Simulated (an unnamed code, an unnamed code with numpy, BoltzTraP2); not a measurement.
**What limits the mobility in RbH**

Aim: how strongly do carriers in RbH couple to the lattice, and what mobility can be expected? The cell was relaxed beforehand at this level; its volume lies 11.9 % under that of the starting entry.

Calculated with the unnamed code; DFT LDA, scalar-relativistic, plane waves, PAW.

The database entry behind the starting cell differs from later determinations by our own check (0.1 to 0.3 % short, probably kX units), so it need not match the best structure at ambient conditions.

## 1. Starting point

Symmetry: Fm-3m, No. 225, cubic system. Conventional cell: a = 5.790 Å, b = 5.790 Å, c = 5.790 Å, α = 90.00°, β = 90.00°, γ = 90.00°. Nearest to Rb lie 6 H at 2.90 Å. Nearest to H lie 6 Rb at 2.90 Å. Farther neighbours are not listed.

## 2. Tighter thresholds

The runs that follow take small differences, which need a base closer to rest than an ordinary relaxation gives.

input.yaml reads:

```yaml
crystal:
  lattice:
    - [0.0, 2.8951978169, 2.8951978169]
    - [2.8951978169, 0.0, 2.8951978169]
    - [2.8951978169, 2.8951978169, 0.0]
  atoms:
    - { symbol: Rb, position: [0.0, 0.0, 0.0] }
    - { symbol: H, position: [0.5, 0.5, 0.5] }
kpoints:
  mp_grid: { grid: [8, 8, 8] }
hamiltonian:
  xc: lda
scf:
  occupations: { method: fixed }
output:
  forces: true
  stress: true
  eigenvalues: true
relax:
  adjacent_minimum: "off"
  f_tol: 0.001
  max_steps: 60
  cell: { stress_tol: 0.01 }
```

Launch:

```bash
> dft run input.yaml --threads 2 --pin off --max-ram 5120MiB --backend cpu --events-out ev --progress --plain --runs-dir out
```

Numbers of over 12 decimals in the logs are rounded to 6 here.

The log of the run:

```text
Engine: dft, aarch64-unknown-linux-gnu
Pseudopotentials: kind: paw
Pseudopotential: Rb, paw, valence charge 9, recommended cutoff 420 eV (normal), Rb.paw
Pseudopotential: H, paw, valence charge 1, recommended cutoff 420 eV (normal), H.paw
Functional definition: SPW92
  exchange = slater_x
  correlation = pw_c
Crystal: 2 atoms, lattice volume = 48.536 Å³
Basis set: ecut = 420 eV, 941 PW (Γ)
[...]
--- Relaxed structure (3 steps of the walk, 3 accepted, 1 SCFs on fresh bases) ---
  F+E_penalty+E_count = -3186.78504342 eV   max|allowed force component| = 1.150e-30 eV/Å   (the final SCF, on the basis selected at the relaxed cell)
  cell:  # Å, volume = 48.4354 Å³
    - [0, 2.893195, 2.893195]
    - [2.893195, 0, 2.893195]
    - [2.893195, 2.893195, 0]
  atoms:
    - { symbol: Rb, position: [0, 0, 0] }
    - { symbol: H, position: [0.500000, 0.500000, 0.500000] }
[key lines of the parts left out:]
SCF converged after 5 iterations
Free energy (F): -3186.785043 eV
Fermi energy:    2.887742 eV
P = ⅓ Tr σ = -0.0004 GPa (-0.004 kbar)
```

It took 1.8 s on 2 threads of Arm Neoverse V2, shared host; peak memory 0.27 GiB.

Little changed from the start: no atom moved by 0.005 Å and no cell edge by 0.1 %.

This step gave:

```yaml
free_energy: -3186.7850 eV
pressure: -3.53e-4 GPa
energy_per_atom: -1593.3925 eV
volume_per_atom: 24.22 Å³
vbm_k: 0, 0, -0.5
cbm_k: 0, 0, -0.5
gap_on_the_ground_state_mesh: 2.426 eV
direct_gap_on_the_ground_state_mesh: 2.426 eV
```

## 3. Curvature at the band edges

The curvature is taken from levels at small steps around each extremum, in 13 directions and at two step lengths.

input.yaml reads:

```yaml
crystal:
  lattice:
    - [0.0, 2.8931945461, 2.8931945461]
    - [2.8931945461, 0.0, 2.8931945461]
    - [2.8931945461, 2.8931945461, 0.0]
  atoms:
    - { symbol: Rb, position: [0.0, 0.0, 0.0] }
    - { symbol: H, position: [0.5, 0.5, 0.5] }
kpoints:
  mp_grid: { grid: [8, 8, 8] }
hamiltonian:
  xc: lda
scf:
  occupations: { method: gaussian, width: 0.01 }
  n_extra_bands: 8
output:
  eigenvalues: true
  eigenstates:
    kpoints:
      - [0.0, 0.0, -0.5]
      - [0.0, 0.00368373, -0.49631627]
      - [0.00368373, 0.0, -0.49631627]
      - [0.00368373, 0.00368373, -0.5]
      - [0.00260479, 0.00260479, -0.494790419]
      - [-0.00260479, 0.00260479, -0.5]
      - [0.00260479, 0.005209581, -0.49739521]
      - [-0.00260479, 0.0, -0.49739521]
      [... 98 more points cut here ...]
checkpoint:
  read: start.run
  write: ck
  compress: false
  write_wavefunctions: false
  write_every: 100000
```

The log of the run:

```text
[...]
Crystal: 2 atoms, lattice volume = 48.435 Å³
Basis set: ecut = 420 eV, 941 PW (Γ)
Bands: 13, of which v1, the nominal top of the filled ones, is band 5 counted from 1 (4 counted from 0)
Symmetry: 48 space group operations
[...]
k-points: 29 of 512
[...]
--- Band table (eV; the first three rows and the last of 29) ---
  k-point 0: bands = [... 1 lower, -7.0523, -7.0523, -7.0523, 0.5717, 9.5356, 9.5356, 9.5356, 10.0056, ... 4 higher]
  k-point 1: bands = [... 1 lower, -7.1771, -7.0645, -7.0645, 0.8501, 8.7589, 9.6505, 9.6505, 9.8087, ... 4 higher]
  k-point 2: bands = [... 1 lower, -7.4568, -7.0938, -7.0938, 1.5593, 7.2478, 9.5124, 9.5124, 9.9164, ... 4 higher]
  k-point 28: bands = [... 1 lower, -7.5029, -7.5029, -7.3299, 2.2622, 7.5773, 7.5773, 8.9975, 13.2040, ... 4 higher]
[key lines of the parts left out:]
SCF converged after 2 iterations
Free energy (F): -3186.785043 eV
Fermi energy:    4.100618 eV
```

The job ended after 1.4 s (2 threads; peak memory 0.26 GiB; 2.6 s of CPU time).

This step gave:

```
gap                             : 2.426 eV
least direct gap at the extrema : 2.426 eV
```

Principal masses from central differences at 0.008 and 0.03 1/Å; none where several bands meet, where no mass tensor could be fitted or where the gap at the point is too small for a parabola. Band extrema:

```csv
band,point,k1,k2,k3,valleys in the zone,degeneracy,E - E_VBM (eV),direct gap there (eV),m1 (m_e),m2 (m_e),m3 (m_e),DOS mass of one valley (m_e),conductivity mass (m_e),non-parabolicity (1/eV)
conduction,L,0,0,-0.5,4,1,2.426,2.426,0.286,0.573,0.573,0.455,0.429,-
valence,L,0,0,-0.5,4,1,0,2.426,0.353,1.36,1.36,0.867,0.697,-
```

The refined gap is 2.426 eV, within a few meV of the value on the ground-state mesh.

## 4. Deformation potentials

Levels of different cells share no zero. Differences between bands need none; single edges are taken against the potential at the nuclei and a deep semicore band.

This step: DFT LDA, scalar-relativistic, plane waves, PAW (unnamed code with numpy post-processing).

This step gave:

| Quantity | Value |
| --- | --- |
| bulk modulus | 14.8 GPa |
| conduction volume potential | 0.914 eV, from the deepest semicore band |
| valence volume potential | -0.226 eV, from the deepest semicore band |
| C11 | 35.2 GPa |
| C12 | 4.5 GPa |
| C44 | 7.6 GPa |
| Ξu of the L valleys | -2.132 eV, Herring-Vogt Xi_u of that conduction valley |
| volume deformation potential of the gap | 1.14 eV, dE_gap/dlnV |
| pressure coefficient of the gap | -77.3 meV/GPa |

Central differences at +-0.005; hydro per unit volume strain; trig: xy = yz = xz; mean over a degenerate set; potential at the nuclei: smooth potential under a Gaussian of 0.2 Å, mean over atoms; neither reference gives absolute potentials. Deformation, by row:

```csv
strain,band,point,kx (Å⁻¹),ky (Å⁻¹),kz (Å⁻¹),"dE/d(strain), from the electrostatic potential at the nuclei (eV)",the same from the deepest semicore band (eV),lowest branch less the mean (eV),highest branch less the mean (eV)
hydro,conduction,L,-0.543,0.543,-0.543,1.071,0.914,-,-
hydro,valence,L,-0.543,0.543,-0.543,-0.069,-0.226,-,-
zz,conduction,L,-0.543,0.543,-0.543,1.069,0.915,-,-
zz,valence,L,-0.543,0.543,-0.543,-0.064,-0.217,-,-
trig,conduction,L,-0.543,0.543,-0.543,1.42,1.422,-,-
trig,conduction,L,-0.543,-0.543,-0.543,-4.264,-4.263,-,-
trig,valence,L,-0.543,0.543,-0.543,1.577,1.579,-,-
trig,valence,L,-0.543,-0.543,-0.543,-4.726,-4.724,-,-
```

One per cent more volume, by uniform scaling, moves the gap of 2.43 eV by +11 meV.

## 5. Zone-centre phonons and dielectric response

The response to fields and displacements at Γ gives ε∞, the Born charges and the optical modes.

This step: DFT LDA, scalar-relativistic, plane waves, PAW (unnamed code).

input.yaml, the sections that differ from step 3:

```yaml
scf:
  occupations: { method: fixed }
output:
  eigenvalues: true
phonons:
  method: dfpt
  dielectric: true
  rigid_motions: translations
# crystal, kpoints, hamiltonian: as in step 3
# checkpoint: removed
```

The log of the run:

```text
[...]
Crystal: 2 atoms, lattice volume = 48.435 Å³
Basis set: ecut = 420 eV, 941 PW (Γ), exchange–correlation on 60×60×60 points (8 copies of the dense FFT grid, shifted against one another)
Bands: 9, of which v1, the nominal top of the filled ones, is band 5 counted from 1 (4 counted from 0)
Symmetry: 48 space group operations
k-points: 59 of 512 (irreducible under 8 space group operations, time reversal used)
[...]
optical modes at Γ + LO–TO along q̂ = [1.0000, 0.0000, 0.0000]:
      ω (cm⁻¹)  modes    IR ((D/Å)²/amu)
[...]
optical modes at Γ + LO–TO along q̂ = [0.0000, 1.0000, 0.0000]:
      ω (cm⁻¹)  modes    IR ((D/Å)²/amu)
        481.99      2            49.2804
        760.34      1            24.6402
  optical modes at Γ + LO–TO along q̂ = [0.0000, 0.0000, 1.0000]:
      ω (cm⁻¹)  modes    IR ((D/Å)²/amu)
        481.99      2            49.2804
        760.34      1            24.6402
[key lines of the parts left out:]
SCF converged after 7 iterations
Free energy (F): -3186.785043 eV
Fermi energy:    2.887741 eV
```

Run time: 9.7 s. Hardware: 2 threads; peak memory 0.36 GiB; 18 s of CPU time.

Numbers from this step:

| Property | Result |
| --- | --- |
| Γ frequencies | 0, 0, 0, 482.0, 482.0, 482.0 cm⁻¹ (negative: imaginary), no LO-TO term |
| point group | m-3m |

ε∞:

```
3.14 0.00 0.00
0.00 3.14 0.00
0.00 0.00 3.14
```

ε₀ (ions relaxed, fixed cell):

```
7.81 0.00 0.00
0.00 7.81 0.00
0.00 0.00 7.81
```

Born charge (rows field, columns displacement) (e), principal values of the symmetric part by kind of site:

```csv
atom,atoms with these values,low,middle,high,mean
Rb1,1,1.03,1.03,1.03,1.03
H2,1,-1.03,-1.03,-1.03,-1.03
```

In full for H2:

```
-1.03  0.00  0.00
 0.00 -1.03  0.00
 0.00  0.00 -1.03
```

Transverse modes. Lines of the infrared spectrum (strongest = 100):

```csv
position (cm⁻¹),label,"IR intensity ((D/A)^2/amu), degenerate modes summed, relative"
482,T1u,100
```

No LO-TO term; unit eigenvectors of the mass-weighted matrix. Modes at Γ, with each element's share of the kinetic energy:

```csv
mode,frequency (cm⁻¹),symmetry,Rb %,H %
1,0.0,T1u,99,1
2,0.0,T1u,99,1
3,0.0,T1u,99,1
4,482.0,T1u,1,99
5,482.0,T1u,1,99
6,482.0,T1u,1,99
```

Displacements in mode 6 (482.0 cm⁻¹), the largest set to 1:
```
Rb1  0.00  0.00 -0.01
H2   0.00  0.00  1.00
```

The ions raise the dielectric constant from 3.14 to 7.81, as means over the axes. At Γ itself the modes leave out the LO-TO term; with it the longitudinal polar modes lie above their transverse partners.

## 6. Models fed with these numbers

The masses and dielectric data now enter closed formulas: Feynman's polaron for polar coupling.

This step: DFT LDA, scalar-relativistic, plane waves, PAW (unnamed code with numpy post-processing).

This step gave:

- electron hydrogenic level: 95.8 meV, effective-mass donor or acceptor, conductivity mass and static constant
- electron bohr radius: 9.62 Å
- Fröhlich estimate of the gap shift: -347 meV, zero-point, weak-coupling estimate

Isotropic Froehlich model, one effective LO mode; binding, v, w, mass and radius near 0 K, while the mobility takes v and w at 300 K. Polarons, by row:

```csv
carrier,Froehlich alpha,alpha hw (meV),Feynman binding energy (meV),v,w,model mass v²/w² (band masses),radius (Å),Hellwarth mobility at 300 K (cm²/Vs)
electron,1.54,146,149,3.13,2.74,1.31,19.1,86.3
hole,2.13,201,208,3.22,2.65,1.48,11.6,33.3
```

Polar modes alone. The electron mobility, Hellwarth polaron by temperature:

```csv
temperature (K),"electron mobility, Hellwarth polaron (cm²/Vs)"
100,49100
150,1850
200,385
300,86.3
400,42.5
500,28.2
700,17.8
```

Polar modes alone. Table of hole mobility, Hellwarth polaron by temperature:

```csv
temperature (K),"hole mobility, Hellwarth polaron (cm²/Vs)"
100,19100
150,718
200,149
300,33.3
400,16.4
500,10.9
700,6.96
```

Formulas: α = (e²/4πε₀ħ)(1/ε∞ − 1/ε₀)√(m/2ħω) with the density-of-states mass of one valley; Feynman's variational v and w at temperature (Ōsaka), with Hellwarth's mobility on the conductivity mass; acoustic rate ∝ D² kT g(E)/C; Brooks–Herring impurities; elastic rates added at each energy, and the polar term solved with its in-scattering on Rode's ladder of energies E ± ħω; hydrogenic level 13.6 eV · m/ε₀² on the conductivity mass.

The models took:

| Property | Result |
| --- | --- |
| masses from | DFT LDA, scalar-relativistic, plane waves, PAW  |
| coupling from | DFT LDA, scalar-relativistic, plane waves, PAW  |
| ε∞ | 3.138  |
| ε static | 7.808  |
| LO energy | 94.27 meV, effective (Hellwarth-Biaggio B) |
| longitudinal modulus | 29 GPa |
| potential reference | deepest semicore band  |
| electron DOS mass | 0.455 m_e, one valley and band |
| electron conductivity mass | 0.429 m_e |
| electron valleys or bands | 4  |
| hole DOS mass | 0.867 m_e, one valley and band |
| hole conductivity mass | 0.697 m_e |
| hole valleys or bands | 4  |

## 7. What came out

```yaml
electron_polaron: α = 1.54, binding 149 meV, Hellwarth mobility (polar modes) 86.3 cm²/Vs at 300 K
hole_polaron: α = 2.13, binding 208 meV, Hellwarth mobility (polar modes) 33.3 cm²/Vs at 300 K
electron_hydrogenic_level: 95.8 meV, effective-mass donor or acceptor, conductivity mass and static constant
electron_bohr_radius: 9.62 Å
froehlich_estimate_of_the_gap_shift: -347 meV, zero-point, weak-coupling estimate
```

**Reading.** Both carriers couple with intermediate strength, and form large polarons of raised mass. No relaxation-time mobility is given for the electron: the model takes no shear part into its acoustic potential for this edge. No relaxation-time mobility is given for the hole: the acoustic potential that the model takes is near zero in the volume part and holds no shear part. The continuum model cannot tell whether a carrier traps itself on a few atoms, as holes do in many halides and oxides. These are closed-form models on parabolic, isotropic bands, good for trends. They leave out intervalley, optical deformation and piezoelectric scattering, so where polar coupling is weak the mobilities can be several times too high, for holes up to ten times. Semilocal functionals usually give gaps that are too small, and light masses that are too light along with them. Spin–orbit coupling is left out, which can shift and split bands of the heavier elements.

[Launcher and loader lines and one remark on files are left out of these logs.]

[Logs are printed without paths, hosts, clocks, repeated set-up lines and the standing remarks that a program may print on its own settings, such as how far it seeks lower states.]

[Hosts, paths, dates, database ids (printed as entryN), source tags and the programs' standing remarks are cut or masked in the printed files.]
